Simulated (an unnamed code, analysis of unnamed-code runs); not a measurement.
**Charge state −2 of Cu_La in LaNbO4 (C2/c)**

How does the lattice of LaNbO4 (C2/c) respond to Cu_La at charge −2, and which states lie at the filling edge? The model is a cell of 48 host atoms with 1 La taken out and 1 Cu put in.

Calculated with the unnamed code; plane-wave PAW DFT, LDA+U (3 eV); relaxation and single points of a defect supercell at fixed charge in a uniform background.

**1. The starting structure**

The cell holds 48 atoms: 1 Cu, 7 La, 8 Nb and 32 O. Cell: a = 7.158 Å, b = 11.267 Å, c = 10.202 Å, α = 90.0°, β = 129.8°, γ = 90.0°. It derives from LaNbO4 (space group C2/c). Nearest the centre at fractional (0.000, 0.369, 0.375): Cu1 at 0.00 Å, O20 at 2.40 Å, O17 at 2.40 Å, O12 at 2.45 Å, O33 at 2.45 Å, O24 at 2.46 Å, O45 at 2.46 Å, O14 at 2.54 Å. The cell carries charge −2.

The host's dielectric constants go in as inputs: principal values (4.81, 4.83, 5.39) for the electrons alone, principal values (15.08, 15.91, 33.39) with the ions, computed on the host (DFPT, PBEsol, on the LDA cell), and a cell off the functional's own equilibrium shifts the ionic part.

The cell's shortest repeat is 7.2 Å.

**2. Relaxation, LDA+U (3 eV)**

Random displacements of about 0.05 Å break the site symmetry at the start, so that the relaxation can reach a distorted minimum if there is one. Forces are taken at the zone centre alone. The cell holds 2 electrons more than the neutral one, with a uniform background that keeps it neutral on the whole.

qm2.relax_smeared/input.yaml reads:

```yaml
crystal:
  lattice:
    - [7.15764704, 0.0, 0.06930294]
    - [0.0, 11.26675316, 0.0]
    - [-6.59937187, 0.0, 7.78023185]
  atoms:
    - { symbol: Cu, position: [0.0, 0.36854841, 0.375] }
    - { symbol: La, position: [0.5, 0.86854841, 0.375] }
    - { symbol: La, position: [0.0, 0.63145159, 0.125] }
    - { symbol: La, position: [0.5, 0.13145159, 0.125] }
    - { symbol: Nb, position: [0.0, 0.90187347, 0.375] }
    - { symbol: Nb, position: [0.5, 0.40187347, 0.375] }
    - { symbol: Nb, position: [0.0, 0.09812653, 0.125] }
    - { symbol: Nb, position: [0.5, 0.59812653, 0.125] }
    - { symbol: O, position: [0.26798902, 0.46952128, 0.15099285] }
    - { symbol: O, position: [0.76798902, 0.96952128, 0.15099285] }
    - { symbol: O, position: [0.23201098, 0.96952128, 0.09900715] }
    - { symbol: O, position: [0.73201098, 0.46952128, 0.09900715] }
    - { symbol: O, position: [0.23201098, 0.03047872, 0.34900715] }
    - { symbol: O, position: [0.73201098, 0.53047872, 0.34900715] }
    - { symbol: O, position: [0.26798902, 0.53047872, 0.40099285] }
    - { symbol: O, position: [0.76798902, 0.03047872, 0.40099285] }
    - { symbol: O, position: [0.35069963, 0.29444149, 0.41900708] }
    - { symbol: O, position: [0.85069963, 0.79444149, 0.41900708] }
    - { symbol: O, position: [0.14930037, 0.79444149, 0.33099292] }
    - { symbol: O, position: [0.64930037, 0.29444149, 0.33099292] }
    - { symbol: O, position: [0.14930037, 0.20555851, 0.08099292] }
    - { symbol: O, position: [0.64930037, 0.70555851, 0.08099292] }
    - { symbol: O, position: [0.35069963, 0.70555851, 0.16900708] }
    - { symbol: O, position: [0.85069963, 0.20555851, 0.16900708] }
    - { symbol: La, position: [0.0, 0.36854841, 0.875] }
    - { symbol: La, position: [0.5, 0.86854841, 0.875] }
    - { symbol: La, position: [0.0, 0.63145159, 0.625] }
    - { symbol: La, position: [0.5, 0.13145159, 0.625] }
    - { symbol: Nb, position: [0.0, 0.90187347, 0.875] }
    - { symbol: Nb, position: [0.5, 0.40187347, 0.875] }
    - { symbol: Nb, position: [0.0, 0.09812653, 0.625] }
    - { symbol: Nb, position: [0.5, 0.59812653, 0.625] }
    - { symbol: O, position: [0.26798902, 0.46952128, 0.65099285] }
    - { symbol: O, position: [0.76798902, 0.96952128, 0.65099285] }
    - { symbol: O, position: [0.23201098, 0.96952128, 0.59900715] }
    - { symbol: O, position: [0.73201098, 0.46952128, 0.59900715] }
    - { symbol: O, position: [0.23201098, 0.03047872, 0.84900715] }
    - { symbol: O, position: [0.73201098, 0.53047872, 0.84900715] }
    - { symbol: O, position: [0.26798902, 0.53047872, 0.90099285] }
    - { symbol: O, position: [0.76798902, 0.03047872, 0.90099285] }
    - { symbol: O, position: [0.35069963, 0.29444149, 0.91900708] }
    - { symbol: O, position: [0.85069963, 0.79444149, 0.91900708] }
    - { symbol: O, position: [0.14930037, 0.79444149, 0.83099292] }
    - { symbol: O, position: [0.64930037, 0.29444149, 0.83099292] }
    - { symbol: O, position: [0.14930037, 0.20555851, 0.58099292] }
    - { symbol: O, position: [0.64930037, 0.70555851, 0.58099292] }
    - { symbol: O, position: [0.35069963, 0.70555851, 0.66900708] }
    - { symbol: O, position: [0.85069963, 0.20555851, 0.66900708] }
  host:
    repeats: [1, 1, 2]
    atoms:
      - { symbol: La, position: [0.0, 0.36854841, 0.75] }
      - { symbol: La, position: [0.5, 0.86854841, 0.75] }
      # ... 22 more atoms of the perfect host
total_charge: -2
basis:
  ecutwfc: 420
  xc_grid: 2
hamiltonian:
  xc: lda
  hubbard: { sites: [{ species: Cu, l: d, u_eff: 3.0 }] }
kpoints:
  mp_grid: { grid: [1, 1, 1] }
scf:
  occupations: { method: fermi_dirac, width: 0.01 }
  max_iter: 100
output:
  forces: true
  charged_corrections:
    epsilon: [[5.2, 0.0, -0.27], [0.0, 4.83, 0.0], [-0.27, 0.0, 5.0]]
    static_epsilon: [[26.35, 0.0, -8.57], [0.0, 15.08, 0.0], [-8.57, 0.0, 22.95]]
    defect_position: [0.0, 0.368548, 0.375]
relax:
  f_tol: 0.01
  max_steps: 80
  random_displacement: { amplitude: 0.05, seed: 7 }
checkpoint:
  write: "../qm2.relax_smeared.run"
  compress: false
  write_wavefunctions: true
  write_every: 100000
```

Command:

```
$ dft run input.yaml --threads 4 --pin off --max-ram 7536MiB --backend cpu --events-out ev --progress --plain --runs-dir out
```

Numbers of over 12 decimals in the logs are rounded to 6 here.

Output:

```text
[... repeated set-up lines and file paths are left out, and long positions are rounded to six places ...]
Cu: projections on atomic orbitals take those of the free atom [Ne] 3s2 3p6 3d10 4s1, of charge +0.00 (hamiltonian.pseudopotentials.projection_atoms); the dataset's partial waves leave at most 2.0e-6 of an orbital's norm unspanned inside its sphere
La: projections on atomic orbitals take those of the free atom [Kr 4d10] 4f0 5s2 5p6 5d1 6s2, of charge +0.00 (hamiltonian.pseudopotentials.projection_atoms); the dataset's partial waves leave at most 1.9e-5 of an orbital's norm unspanned inside its sphere
Nb: projections on atomic orbitals take those of the free atom [Ar 3d10] 4s2 4p6 4d4 5s1, of charge +0.00 (hamiltonian.pseudopotentials.projection_atoms); the dataset's partial waves leave at most 4.9e-6 of an orbital's norm unspanned inside its sphere
O: projections on atomic orbitals take those of the free atom [He] 2s2 2p4, of charge +0.00 (hamiltonian.pseudopotentials.projection_atoms); the dataset's partial waves leave at most 1.9e-8 of an orbital's norm unspanned inside its sphere
Engine: dft, x86_64-unknown-linux-gnu
Pseudopotentials: kind: paw
Pseudopotential: Cu, paw, valence charge 19, recommended cutoff 420 eV (normal), Cu.paw
Pseudopotential: La, paw, valence charge 11, recommended cutoff 420 eV (normal), La.paw
Pseudopotential: Nb, paw, valence charge 13, recommended cutoff 420 eV (normal), Nb.paw
Pseudopotential: O, paw, valence charge 6, recommended cutoff 420 eV (normal), O.paw
Functional definition: SPW92
  exchange = slater_x
  correlation = pw_c
Crystal: 48 atoms, lattice volume = 632.578 Å³
Basis set: ecut = 420 eV, 12307 PW (Γ), exchange–correlation on 96×160×144 points (8 copies of the dense FFT grid, shifted against one another)
Bands: 245, of which v1, the nominal top of the filled ones, is band 197 counted from 1 (196 counted from 0)
Symmetry: 1 space group operations
k-points: 1
Non-local potential: Cu, projectors of the file, l = 0: 3, l = 1: 2, l = 2: 3, l = 3: 1
Non-local potential: La, projectors of the file, l = 0: 3, l = 1: 2, l = 2: 2, l = 3: 3
Non-local potential: Nb, projectors of the file, l = 0: 3, l = 1: 2, l = 2: 2, l = 3: 1
Non-local potential: O, projectors of the file, l = 0: 2, l = 1: 2, l = 2: 1
PAW form: soft (Blöchl's): semilocal exchange-correlation on the pseudo side does not see the compensation charge
PAW frozen core: Cu, regenerated for the run's functional, and the local potential with it (the file was generated under x = pbe(κ = 0.804, μ = 0.219515), c = pbe(β = 0.066725))
PAW frozen core: La, regenerated for the run's functional, and the local potential with it (the file was generated under x = pbe(κ = 0.804, μ = 0.219515), c = pbe(β = 0.066725))
PAW frozen core: Nb, regenerated for the run's functional, and the local potential with it (the file was generated under x = pbe(κ = 0.804, μ = 0.219515), c = pbe(β = 0.066725))
PAW frozen core: O, regenerated for the run's functional, and the local potential with it (the file was generated under x = pbe(κ = 0.804, μ = 0.219515), c = pbe(β = 0.066725))
PAW one-centre angular grid: Cu, 590 points (default); XC on 64 Gauss nodes
PAW one-centre angular grid: La, 590 points (default); XC on 64 Gauss nodes
PAW one-centre angular grid: Nb, 590 points (default); XC on 64 Gauss nodes
PAW one-centre angular grid: O, 110 points (default); XC on 64 Gauss nodes
Initial density: superposition of atomic densities (chi_scale 0.1, normalization cell, long waves of neutral atoms scaled as one to the charged cell's electrons under a Hubbard term (reshape's long-wave potential 0.27 eV rms, cloud 2.73 Å wide))
Initial wavefunctions: pseudopotential atomic-orbital guess
Functional: x = slater, c = lda
SCF iter   1: F=—  HF=-102456.982001 eV  |F-HF|=—  |Δ(HF+E_count)|=         —  Δρ=7.63e-2  dr2=8.53e1  ethr=3.10e-3  ⟨swp⟩=6.0  Hψ=838  notcnv=0
preconditioner: auto → Resta (q_TF=auto, 2.521 Å⁻¹)  ε∞=8.7  [insulator: Δε(μ)=1.206 eV  Ē_g=9.363 eV  σ=0.010 eV  W_gap=1.00  n_scr=168 (ndim 8)  ℏωp=25.9 eV  f_vac=0.000  D(μ)=0.00/eV (n_scr^D=0)  ε∞_Penn≈8.7]
SCF iter   2: F=—  HF=-102439.940522 eV  |F-HF|=—  |Δ(HF+E_count)|=    1.70e1  Δρ=3.67e-2  dr2=1.18e1  ethr=3.10e-3  ⟨swp⟩=5.0  Hψ=494  notcnv=0  defer=44
SCF iter   3: F=—  HF=-102437.651453 eV  |F-HF|=—  |Δ(HF+E_count)|=    2.29e0  Δρ=1.96e-2  dr2=2.10e0  ethr=2.99e-3  ⟨swp⟩=5.0  Hψ=489  notcnv=0  defer=44
SCF iter   4: F=—  HF=-102437.398198 eV  |F-HF|=—  |Δ(HF+E_count)|=   2.53e-1  Δρ=2.20e-2  dr2=2.32e0  ethr=5.34e-4  ⟨swp⟩=4.0  Hψ=493  notcnv=0  defer=44
SCF iter   5: F=—  HF=-102436.980673 eV  |F-HF|=—  |Δ(HF+E_count)|=   4.18e-1  Δρ=3.80e-3  dr2=1.46e-1  ethr=5.34e-4  ⟨swp⟩=7.0  Hψ=498  notcnv=0  defer=43
SCF iter   6: F=—  HF=-102436.958431 eV  |F-HF|=—  |Δ(HF+E_count)|=   2.22e-2  Δρ=2.25e-3  dr2=4.51e-2  ethr=3.72e-5  ⟨swp⟩=6.0  Hψ=416  notcnv=0  defer=43
SCF iter   7: F=—  HF=-102436.954333 eV  |F-HF|=—  |Δ(HF+E_count)|=   4.10e-3  Δρ=1.27e-3  dr2=1.30e-2  ethr=1.14e-5  ⟨swp⟩=5.0  Hψ=336  notcnv=0  defer=43
SCF iter   8: F=—  HF=-102436.953626 eV  |F-HF|=—  |Δ(HF+E_count)|=   7.07e-4  Δρ=4.48e-4  dr2=1.42e-3  ethr=3.29e-6  ⟨swp⟩=4.0  Hψ=334  notcnv=0  defer=43
SCF iter   9: F=—  HF=-102436.954763 eV  |F-HF|=—  |Δ(HF+E_count)|=   1.14e-3  Δρ=2.51e-4  dr2=3.75e-4  ethr=3.59e-7  ⟨swp⟩=2.0  Hψ=372  notcnv=0  defer=43
SCF iter  10: F=—  HF=-102436.954810 eV  |F-HF|=—  |Δ(HF+E_count)|=   4.70e-5  Δρ=1.26e-4  dr2=9.23e-5  ethr=9.52e-8  ⟨swp⟩=2.0  Hψ=327  notcnv=0  defer=43
SCF iter  11: F=—  HF=-102436.954809 eV  |F-HF|=—  |Δ(HF+E_count)|=   1.22e-6  Δρ=6.70e-5  dr2=2.85e-5  ethr=2.34e-8  ⟨swp⟩=2.0  Hψ=358  notcnv=0  defer=43
SCF iter  12: F=—  HF=-102436.954805 eV  |F-HF|=—  |Δ(HF+E_count)|=   4.38e-6  Δρ=1.68e-5  dr2=3.12e-6  ethr=7.23e-9  ⟨swp⟩=2.0  Hψ=359  notcnv=0  defer=43
SCF iter  13: F=-102436.954804 eV  HF=-102436.954805 eV  |F-HF|=6.66e-7  |Δ(HF+E_count)|=   1.15e-8  Δρ=1.34e-5  dr2=9.19e-7  ethr=6.35e-10  ⟨swp⟩=5.0  Hψ=845  notcnv=0
SCF 1 converged in 13 iterations: F = -102436.954804 eV  dr2 = 9.19e-7
  greatest PAW one-centre occupation: 1.001 electrons in one spin orbital (limit 2), on the Cu atom at site 0 (counted from 0), in its partial waves of l = 1
relax step   1: F+E_penalty+E_count = -102436.95480404 eV  Δ(F+E_penalty+E_count) = +0.000e0 eV  max|allowed force component| = 3.861e0 eV/Å  Δτ_max = 0.0000 Å  (13 SCF iters, dr2 threshold 2.50e-6 eV, accepted)
[... the SCF cycles and remarks between the steps are left out from here to the last step ...]
relax step   2: F+E_penalty+E_count = -102438.14471458 eV  Δ(F+E_penalty+E_count) = -1.190e0 eV  max|allowed force component| = 1.063e0 eV/Å  Δτ_max = 0.1948 Å  (7 SCF iters, dr2 threshold 1.00e-4 eV, accepted)
relax step   3: F+E_penalty+E_count = -102438.45916179 eV  Δ(F+E_penalty+E_count) = -3.144e-1 eV  max|allowed force component| = 5.842e-1 eV/Å  Δτ_max = 0.0925 Å  (6 SCF iters, dr2 threshold 7.06e-5 eV, accepted)
relax step   4: F+E_penalty+E_count = -102438.68616219 eV  Δ(F+E_penalty+E_count) = -2.270e-1 eV  max|allowed force component| = 3.490e-1 eV/Å  Δτ_max = 0.1931 Å  (7 SCF iters, dr2 threshold 2.59e-5 eV, accepted)
relax step   5: F+E_penalty+E_count = -102438.75993789 eV  Δ(F+E_penalty+E_count) = -7.378e-2 eV  max|allowed force component| = 3.731e-1 eV/Å  Δτ_max = 0.1950 Å  (6 SCF iters, dr2 threshold 3.68e-5 eV, accepted)
relax step   6: F+E_penalty+E_count = -102438.79430959 eV  Δ(F+E_penalty+E_count) = -3.437e-2 eV  max|allowed force component| = 1.983e-1 eV/Å  Δτ_max = 0.0845 Å  (6 SCF iters, dr2 threshold 4.97e-5 eV, accepted)
relax step   7: F+E_penalty+E_count = -102438.79937886 eV  Δ(F+E_penalty+E_count) = -5.069e-3 eV  max|allowed force component| = 1.431e-1 eV/Å  Δτ_max = 0.1215 Å  (7 SCF iters, dr2 threshold 1.11e-5 eV, accepted)
relax step   8: F+E_penalty+E_count = -102438.80852302 eV  Δ(F+E_penalty+E_count) = -9.144e-3 eV  max|allowed force component| = 7.845e-2 eV/Å  Δτ_max = 0.0712 Å  (7 SCF iters, dr2 threshold 5.78e-6 eV, accepted)
relax step   9: F+E_penalty+E_count = -102438.81108343 eV  Δ(F+E_penalty+E_count) = -2.560e-3 eV  max|allowed force component| = 4.467e-2 eV/Å  Δτ_max = 0.0161 Å  (6 SCF iters, dr2 threshold 1.85e-6 eV, accepted)
relax step  10: F+E_penalty+E_count = -102438.81164907 eV  Δ(F+E_penalty+E_count) = -5.656e-4 eV  max|allowed force component| = 1.074e-2 eV/Å  Δτ_max = 0.0167 Å  (6 SCF iters, dr2 threshold 6.00e-7 eV, accepted)
SCF iter   1: F=—  HF=-102438.810594 eV  |F-HF|=—  |Δ(HF+E_count)|=         —  Δρ=2.58e-4  dr2=1.37e-4  ethr=4.42e-7  ⟨swp⟩=5.0  Hψ=605  notcnv=0  defer=40
SCF iter   2: F=—  HF=-102438.810559 eV  |F-HF|=—  |Δ(HF+E_count)|=   3.51e-5  Δρ=1.35e-4  dr2=3.66e-5  ethr=3.49e-8  ⟨swp⟩=2.0  Hψ=361  notcnv=0  defer=40
SCF iter   3: F=—  HF=-102438.811693 eV  |F-HF|=—  |Δ(HF+E_count)|=   1.13e-3  Δρ=6.50e-5  dr2=2.30e-5  ethr=9.30e-9  ⟨swp⟩=2.0  Hψ=402  notcnv=0  defer=40
SCF iter   4: F=—  HF=-102438.811688 eV  |F-HF|=—  |Δ(HF+E_count)|=   4.62e-6  Δρ=1.78e-5  dr2=1.38e-6  ethr=5.84e-9  ⟨swp⟩=2.0  Hψ=402  notcnv=0  defer=40
SCF iter   5: F=—  HF=-102438.811688 eV  |F-HF|=—  |Δ(HF+E_count)|=   2.75e-7  Δρ=6.83e-6  dr2=1.89e-7  ethr=3.50e-10  ⟨swp⟩=2.0  Hψ=402  notcnv=0  defer=40
SCF iter   6: F=-102438.811688 eV  HF=-102438.811688 eV  |F-HF|=1.25e-8  |Δ(HF+E_count)|=   2.78e-8  Δρ=2.20e-6  dr2=2.91e-8  ethr=2.54e-11  ⟨swp⟩=5.0  Hψ=841  notcnv=0
SCF 11 converged in 6 iterations: F = -102438.811688 eV  dr2 = 2.91e-8
relax step  11: F+E_penalty+E_count = -102438.81168778 eV  Δ(F+E_penalty+E_count) = -3.871e-5 eV  max|allowed force component| = 2.586e-3 eV/Å  Δτ_max = 0.0080 Å  (6 SCF iters, accepted)
NSCF: frozen V_eff on 1 k-points
the band table was solved once a step of the walk had ended and its energy, with any forces and stress, was formed, with the checks that follow a solve (824 applications of the Hamiltonian). They found nothing against the state; [...]
SCF converged after 6 iterations
Free energy (F): -102438.811688 eV
Harris-Foulkes:  -102438.811688 eV  (|F-HF|=1.25e-8)
Internal energy: -102438.811688 eV  (E = F + TS)
E sigma→0 (E₀):  -102438.811688 eV
Fermi energy:    11.452503 eV
--- Per-component energies (eV) ---
  E_band       = -1788.523100
  E_kinetic    = 10447.699313
  E_local      = -27087.021860  (includes V_loc(G=0)·N_el)
  E_nonlocal   = 3684.739753
  E_hartree    = 10037.011645
  E_xc         = -4802.829240
  E_vxc        = -5870.109943  (∫ρ·V_xc dr)
  E_hubbard    = 0.233965  (on-site DFT+U / exact-exchange correction)
  E_vhub       = -14.293160  (the Hubbard potential's part of the band-sum identity)
  E_paw        = -66749.892763  (= ΣΔE_a)
  E_vpaw       = -3023.641955  (= ΣTr[D̂ρ^β])
  E_aug_tail   = 0.080728  (compensation charges beyond the density's cutoff)
  E_ewald      = -27978.048945
  E_core_change = 9.215717  (= ΣΔE_core)
  E_smearing   = -0.000000  (= −TS)
  E_closure    = 0.000000  (closes the sum)
  E_deformation_potential = -38.106897  (in the stress; not in F)
  Σ components = -102438.811688   (vs F -102438.811688, Δ=0.00e0)
--- Forces (eV/Å), atoms counted from 1 ---
  atom   1  Cu    -0.00087054     0.00071553    -0.00002162
  atom   2  La     0.00030228     0.00124720    -0.00036842
  [... 3 atoms left out ...]
  atom   6  Nb     0.00002073     0.00054722     0.00024881
  [... 5 atoms left out ...]
  atom  12  O     -0.00015552    -0.00023606    -0.00038962
  [... 1 atom left out ...]
  atom  14  O     -0.00030186     0.00116676    -0.00025068
  atom  15  O      0.00087742     0.00037805    -0.00045788
  [... 1 atom left out ...]
  atom  17  O     -0.00092979    -0.00008969     0.00023415
  [... 2 atoms left out ...]
  atom  20  O      0.00065727     0.00004713     0.00007710
  [... 3 atoms left out ...]
  atom  24  O      0.00032042     0.00015272    -0.00252244
  [... 8 atoms left out ...]
  atom  33  O      0.00008729     0.00030013    -0.00049872
  [... 11 atoms left out ...]
  atom  45  O     -0.00055012    -0.00047171     0.00254239
  [... 3 atoms left out ...]
  max |Σ_I F_I| component: 7.42e-5 eV/Å
--- Charged-cell corrections in eV (Makov–Payne, q = -2.000 e, ε = [[26.350, 0.000, -8.570], [0.000, 15.080, 0.000], [-8.570, 0.000, 22.950]]) ---
  F (periodic)     = -102438.811688  (uncorrected; the corrections below are reported, never added to it)
  E_corr1          = +0.403382  (monopole, q²α_M/2ε̄L, of the cell on which ε is isotropic)
  F Makov-Payne    = -102438.408306  (F + E_corr1; no measured alignment; for a localised charge, not one spread in a band: unchecked)
  no potential alignment in this run, which stands beside a crystal: run the host's input off dft write-host-input, and read the two finished runs by dft place-levels (neither reads a slab, a wire or a sheet, whose cell leaves a vacuum)
--- Band table (eV) ---
  k-point 0: bands = ["-98.1405", "-56.0734", "-55.9993", "-55.9833", [... 237 left out ...] "14.5562", "14.5658", "14.5695", "14.5726"]
Occupation matrices written to <dir>
--- Relaxed structure (11 steps of the walk, 11 accepted, 0 SCFs on fresh bases) ---
  F+E_penalty+E_count = -102438.81168778 eV   max|allowed force component| = 2.586e-3 eV/Å
  atoms:
    - { symbol: Cu, position: [0.001221, 0.308154, 0.374686] }
    - { symbol: La, position: [0.500133, 0.867287, 0.374513] }
    [... 3 atoms left out ...]
    - { symbol: Nb, position: [0.500190, 0.402073, 0.374507] }
    [... 5 atoms left out ...]
    - { symbol: O, position: [0.711022, 0.474369, 0.091097] }
    [... 1 atom left out ...]
    - { symbol: O, position: [0.705536, 0.542127, 0.344439] }
    - { symbol: O, position: [0.294591, 0.542176, 0.404620] }
    [... 1 atom left out ...]
    - { symbol: O, position: [0.344707, 0.295998, 0.414691] }
    [... 2 atoms left out ...]
    - { symbol: O, position: [0.655464, 0.295908, 0.334400] }
    [... 3 atoms left out ...]
    - { symbol: O, position: [0.856403, 0.205483, 0.167038] }
    [... 8 atoms left out ...]
    - { symbol: O, position: [0.289259, 0.474332, 0.657978] }
    [... 11 atoms left out ...]
    - { symbol: O, position: [0.143875, 0.205473, 0.581955] }
    [... 3 atoms left out ...]
```

The job ended after 17 s (4 threads of AMD EPYC 9R45, shared host; peak memory 1 GiB).

The steps of the relaxation:

```
step  energy less that of the first step (eV)  largest force component (eV/Å)
   1                                   0.0000                          3.8614
   2                                  -1.1899                          1.0632
   3                                  -1.5044                          0.5842
   4                                  -1.7314                          0.3490
   5                                  -1.8051                          0.3731
   6                                  -1.8395                          0.1983
   7                                  -1.8446                          0.1431
   8                                  -1.8537                          0.0784
   9                                  -1.8563                          0.0447
  10                                  -1.8568                          0.0107
  11                                  -1.8569                          0.0026
```

The atoms that moved most (Å, from the sites as typed, ahead of the random displacement, the mean shift of all atoms taken out):

```csv
atom,dx,dy,dz,length
Cu1,0.006,-0.673,0.001,0.673
O14,-0.164,0.139,-0.034,0.217
O15,0.162,0.139,0.034,0.216
La3,-0.077,-0.109,0.071,0.151
La27,0.077,-0.109,-0.071,0.151
O12,-0.102,0.062,-0.059,0.134
O33,0.102,0.062,0.060,0.133
O39,-0.071,0.049,-0.059,0.104
```

The largest force component ends at 0.0026 eV/Å, within the tolerance of 0.01 eV/Å. The energy fell by 1.86 eV, counted from the randomly displaced start.

Neighbours of Cu1 at the end:

| atom | distance (Å) |
| --- | --- |
| O45 | 2.023 |
| O24 | 2.023 |
| O17 | 2.224 |
| O20 | 2.239 |
| O33 | 2.914 |
| O12 | 2.917 |
| O15 | 3.261 |
| O14 | 3.269 |
| La28 | 3.323 |

[end of part 1 of 2]

[Logs are printed without paths, hosts, clocks, repeated set-up lines and the standing remarks that a program may print on its own settings, such as how far it seeks lower states.]

[Hosts, paths, dates, database ids (printed as entryN), source tags and the programs' standing remarks are cut or masked in the printed files.]

[A defect's name tells the site on which it was built; relaxed atoms can leave that site.]

[For some hosts the program warned that the k-mesh of the response run may be too coarse for force constants and the static dielectric constant; such warnings are not shown here.]
